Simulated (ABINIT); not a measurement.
# Beyond one shot: PbI2 (P-3m1), part 4 of 4

Aim: iterate the self-energy on PbI2 (P-3m1) and follow the gap from cycle to cycle.

ABINIT 10.8.3; PBE and many-body steps on it, plane waves. Known limits of the many-body steps: not at the basis limit; no spin-orbit coupling; coarse k mesh.

So far. Step 20 (Self-consistent COHSEX, cycle 6): Against the cycle before, the gap moves by −0.025 eV.

### 22. Screening, 3×3×2 mesh, 130 bands, screening to 108.8 eV

This step: RPA screening on PBE from quasiparticle energies and orbitals, plane waves, norm-conserving pseudopotentials.

run.abi

```
acell 3*1.0 Angstrom
rprim 
  4.554999999978 0.000000000005 0.000000000000
  -2.277499999993 3.944745714217 0.000000000000
  0.000000000000 0.000000000000 6.977000000000
ntypat 2
znucl 82 53
natom 3
typat 1 2 2
xred 
  0.000000000000 0.000000000000 0.000000000000
  0.333333333333 0.666666666667 0.265000000000
  0.666666666667 0.333333333333 0.735000000000
pp_dirpath "pseudos"
pseudos "Pb.upf, I.upf"
ecut 34
ngkpt 3 3 2
nshiftk 1
shiftk 0 0 0
kptopt 1
chksymbreak 0
istwfk *1
occopt 1
irdwfk 1
optdriver 3
nband 130
ecuteps 4
inclvkb 2
awtr 1
symchi 1
gwcalctyp 27
nfreqre 1
nfreqim 0
irdqps 1
nqptdm 5
qptdm 
  0.3333333333 0.0000000000 0.0000000000
  0.3333333333 0.3333333333 0.0000000000
  0.0000000000 0.0000000000 0.5000000000
  0.3333333333 0.0000000000 0.5000000000
  0.3333333333 0.3333333333 0.5000000000
indata_prefix "in"
outdata_prefix "out"
tmpdata_prefix "tmp"
```

mrgscr.stdin

```
2
merged
q0_SCR
out_SCR
1
```

Command:

```
OMP_NUM_THREADS=1 mpirun -n 4 abinit run.abi > log; mrgscr < mrgscr.stdin
```

Numbers of over 12 decimals in the logs are rounded to 6 here.

Log:

```text
.Version 10.8.3 of ABINIT. v10.8.2 released Aug 2026.

 Symmetries : space group P-3 m 1 (#164); Bravais hP (primitive hexag.)
[... echo of the input left out ...]
== DATASET  1 ==================================================================
-   mpi_nproc: 4, omp_nthreads: 1 (-1 if OMP is not activated)

--- !DatasetInfo
iteration_state: {dtset: 1, }
dimensions: {natom: 3, nkpt: 6, mband: 130, nsppol: 1, nspinor: 1, nspden: 1, mpw: 8051, }
cutoff_energies: {ecut:  34.0, pawecutdg:  -1.0, }
[...]
q-point number  1        q = ( 0.333333, 0.000000, 0.000000) [r.l.u.]
--------------------------------------------------------------------------------
[... chi0 elements left out ...]
  Average fulfillment of the sum rule on Im[epsilon] for q-point    2 :     61.96  [%]

--------------------------------------------------------------------------------
  q-point number  2        q = ( 0.333333, 0.333333, 0.000000) [r.l.u.]
--------------------------------------------------------------------------------
[... chi0 elements left out ...]
  Average fulfillment of the sum rule on Im[epsilon] for q-point    3 :     58.47  [%]

 [... 3 further q-points ...]
```

Run time: 54 s. Hardware: 4 MPI ranks of Intel Xeon Platinum 8259CL at 2.50GHz (Skylake/Cascade Lake), shared host; peak memory 1.3 GiB.

This step gave:

```
plasma frequency                    : 28.14 eV
plane waves in the screening matrix : 311
```

This screening reads the quasiparticle levels of the cycle before.

### 23. Self-consistent COHSEX, cycle 7

This step: self-consistent COHSEX on PBE, plane waves, norm-conserving pseudopotentials.

run.abi, as its differences from that of step 22:

```diff
@@ -24,14 +24,10 @@
 irdwfk 1
-optdriver 3
+optdriver 4
 nband 130
-ecuteps 4
-inclvkb 2
-awtr 1
-symchi 1
 gwcalctyp 27
-nfreqre 1
-nfreqim 0
-irdqps 1
-nqptdm 5
-qptdm 
+ecutsigx 34
+symsigma 0
+nkptgw 6
+kptgw 
+  0.0000000000 0.0000000000 0.0000000000
   0.3333333333 0.0000000000 0.0000000000
@@ -41,2 +37,13 @@
   0.3333333333 0.3333333333 0.5000000000
+bdgw 
+  30 42
+  30 42
+  30 42
+  30 42
+  30 42
+  30 42
+ecuteps 4
+irdscr 1
+irdqps 1
+rhoqpmix 0.3
 indata_prefix "in"
```

Command:

```
OMP_NUM_THREADS=1 mpirun -n 4 abinit run.abi > log
```

Log:

```text
.Version 10.8.3 of ABINIT. v10.8.2 released Aug 2026.

 Symmetries : space group P-3 m 1 (#164); Bravais hP (primitive hexag.)
[... echo of the input left out ...]
== DATASET  1 ==================================================================
-   mpi_nproc: 4, omp_nthreads: 1 (-1 if OMP is not activated)

--- !DatasetInfo
iteration_state: {dtset: 1, }
dimensions: {natom: 3, nkpt: 6, mband: 130, nsppol: 1, nspinor: 1, nspden: 1, mpw: 8051, }
cutoff_energies: {ecut:  34.0, pawecutdg:  -1.0, }
[...]
.  kptgw no:  4; Maximum DeltaE = (  -0.001   0.000) for band index: 11
.  kptgw no:  5; Maximum DeltaE = (  -0.005   0.000) for band index:  1
.  kptgw no:  6; Maximum DeltaE = (  -0.006  -0.000) for band index:  1

== END DATASET(S) ==============================================================
================================================================================

 -outvars: echo values of variables after computation  --------
           etotal      0.0000000000E+00
            nband         130
             nkpt           6
          spgroup         164
 [... the other variables as echoed above ...]

 Calculation completed.
```

The job ended after 87 s (4 MPI ranks; peak memory 1.9 GiB).

This step gave:

* quasiparticle gap on the mesh: 3.925 eV
* gap of the density functional on the mesh: 2.234 eV
* k of the valence top: 0, 0, 0.5
* k of the conduction bottom: 0, 0, 0.5
* least direct quasiparticle gap on the computed points: 3.925 eV

Against the cycle before, the gap moves by −0.009 eV.

### 24. Side by side

Times are wall times on 4 MPI ranks of Intel Xeon Platinum 8259CL at 2.50GHz (Skylake/Cascade Lake), shared host, good to a factor of about two. A run's time includes the screening step that it read.

```tsv
run	mesh	bands	screening cutoff (eV)	DFT gap (eV)	gap on the mesh (eV)	direct (eV)	ε∞ used	time
G0W0	3×3×2	130	108.8	2.234	2.996	2.996	6.08	2 min
self-consistent COHSEX, cycle 1	3×3×2	130	108.8	2.234	3.643	3.643	6.08	2.9 min
self-consistent COHSEX, cycle 2	3×3×2	130	108.8	2.234	4.006	4.006	4.88	3 min
self-consistent COHSEX, cycle 3	3×3×2	130	108.8	2.234	4.048	4.048	4.70	2.8 min
self-consistent COHSEX, cycle 4	3×3×2	130	108.8	2.234	4.005	4.005	4.68	2.9 min
self-consistent COHSEX, cycle 5	3×3×2	130	108.8	2.234	3.959	3.959	4.70	2.9 min
self-consistent COHSEX, cycle 6	3×3×2	130	108.8	2.234	3.934	3.934	4.72	2.9 min
self-consistent COHSEX, cycle 7	3×3×2	130	108.8	2.234	3.925	3.925	4.73	3.1 min
```

### 25. What came out

| Property | Result |
| --- | --- |
| G0W0 | 2.996 eV |
| self-consistent COHSEX, cycle 1 | 3.643 eV |
| self-consistent COHSEX, cycle 2 | 4.006 eV |
| self-consistent COHSEX, cycle 3 | 4.048 eV |
| self-consistent COHSEX, cycle 4 | 4.005 eV |
| self-consistent COHSEX, cycle 5 | 3.959 eV |
| self-consistent COHSEX, cycle 6 | 3.934 eV |
| self-consistent COHSEX, cycle 7 | 3.925 eV |
| known limits | not at the basis limit; no spin-orbit coupling; coarse k mesh |

In words: Only the bands that the input lists are updated; the others, empty or deep, keep the functional's energies or take a rigid shift. Self-consistent COHSEX ends at 3.92 eV, +0.93 eV from G0W0, after 7 cycles that took 19 min beside the first screening; the last moved the gap by 0.009 eV. Bands and cutoff are finite, so the gap is not at the basis limit. The miss can reach some tenths of an eV and take either sign; the mesh is an error of its own. The 3×3×2 mesh is coarse for this cell, which bears on the long-range parts of exchange and screening. Where an edge is built on 6p states of lead, bismuth or thallium, scalar-relativistic gaps usually stand too wide, by a few tenths to over one eV. In the updated screening the q = 0 part is built from Kohn-Sham bands under a rigid shift, the other q from the quasiparticle levels. The many-body steps are scalar-relativistic: spin-orbit coupling is not in them.

[Paths, hosts, dates, memory and timing lines, banners, echoed tables and standing remarks are left out of the program output.]

[Logs are printed without paths, hosts, clocks, repeated set-up lines and the standing remarks that a program may print on its own settings, such as how far it seeks lower states.]

[Runs of the session that timed out or met a known fault of the program may be left out.]

[Hosts, paths, dates, database ids (printed as entryN), source tags and the programs' standing remarks are cut or masked in the printed files.]

[G0W0 gaps are taken among the corrected bands and points alone; a level outside them can change the order at an edge.]

[Where the unnamed code stands beside ABINIT at settings called matched, ABINIT's density can come from a denser mesh and the files from another edition; pairs whose starting gaps differed by over 0.03 eV were left out, so agreement reads better than it is.]
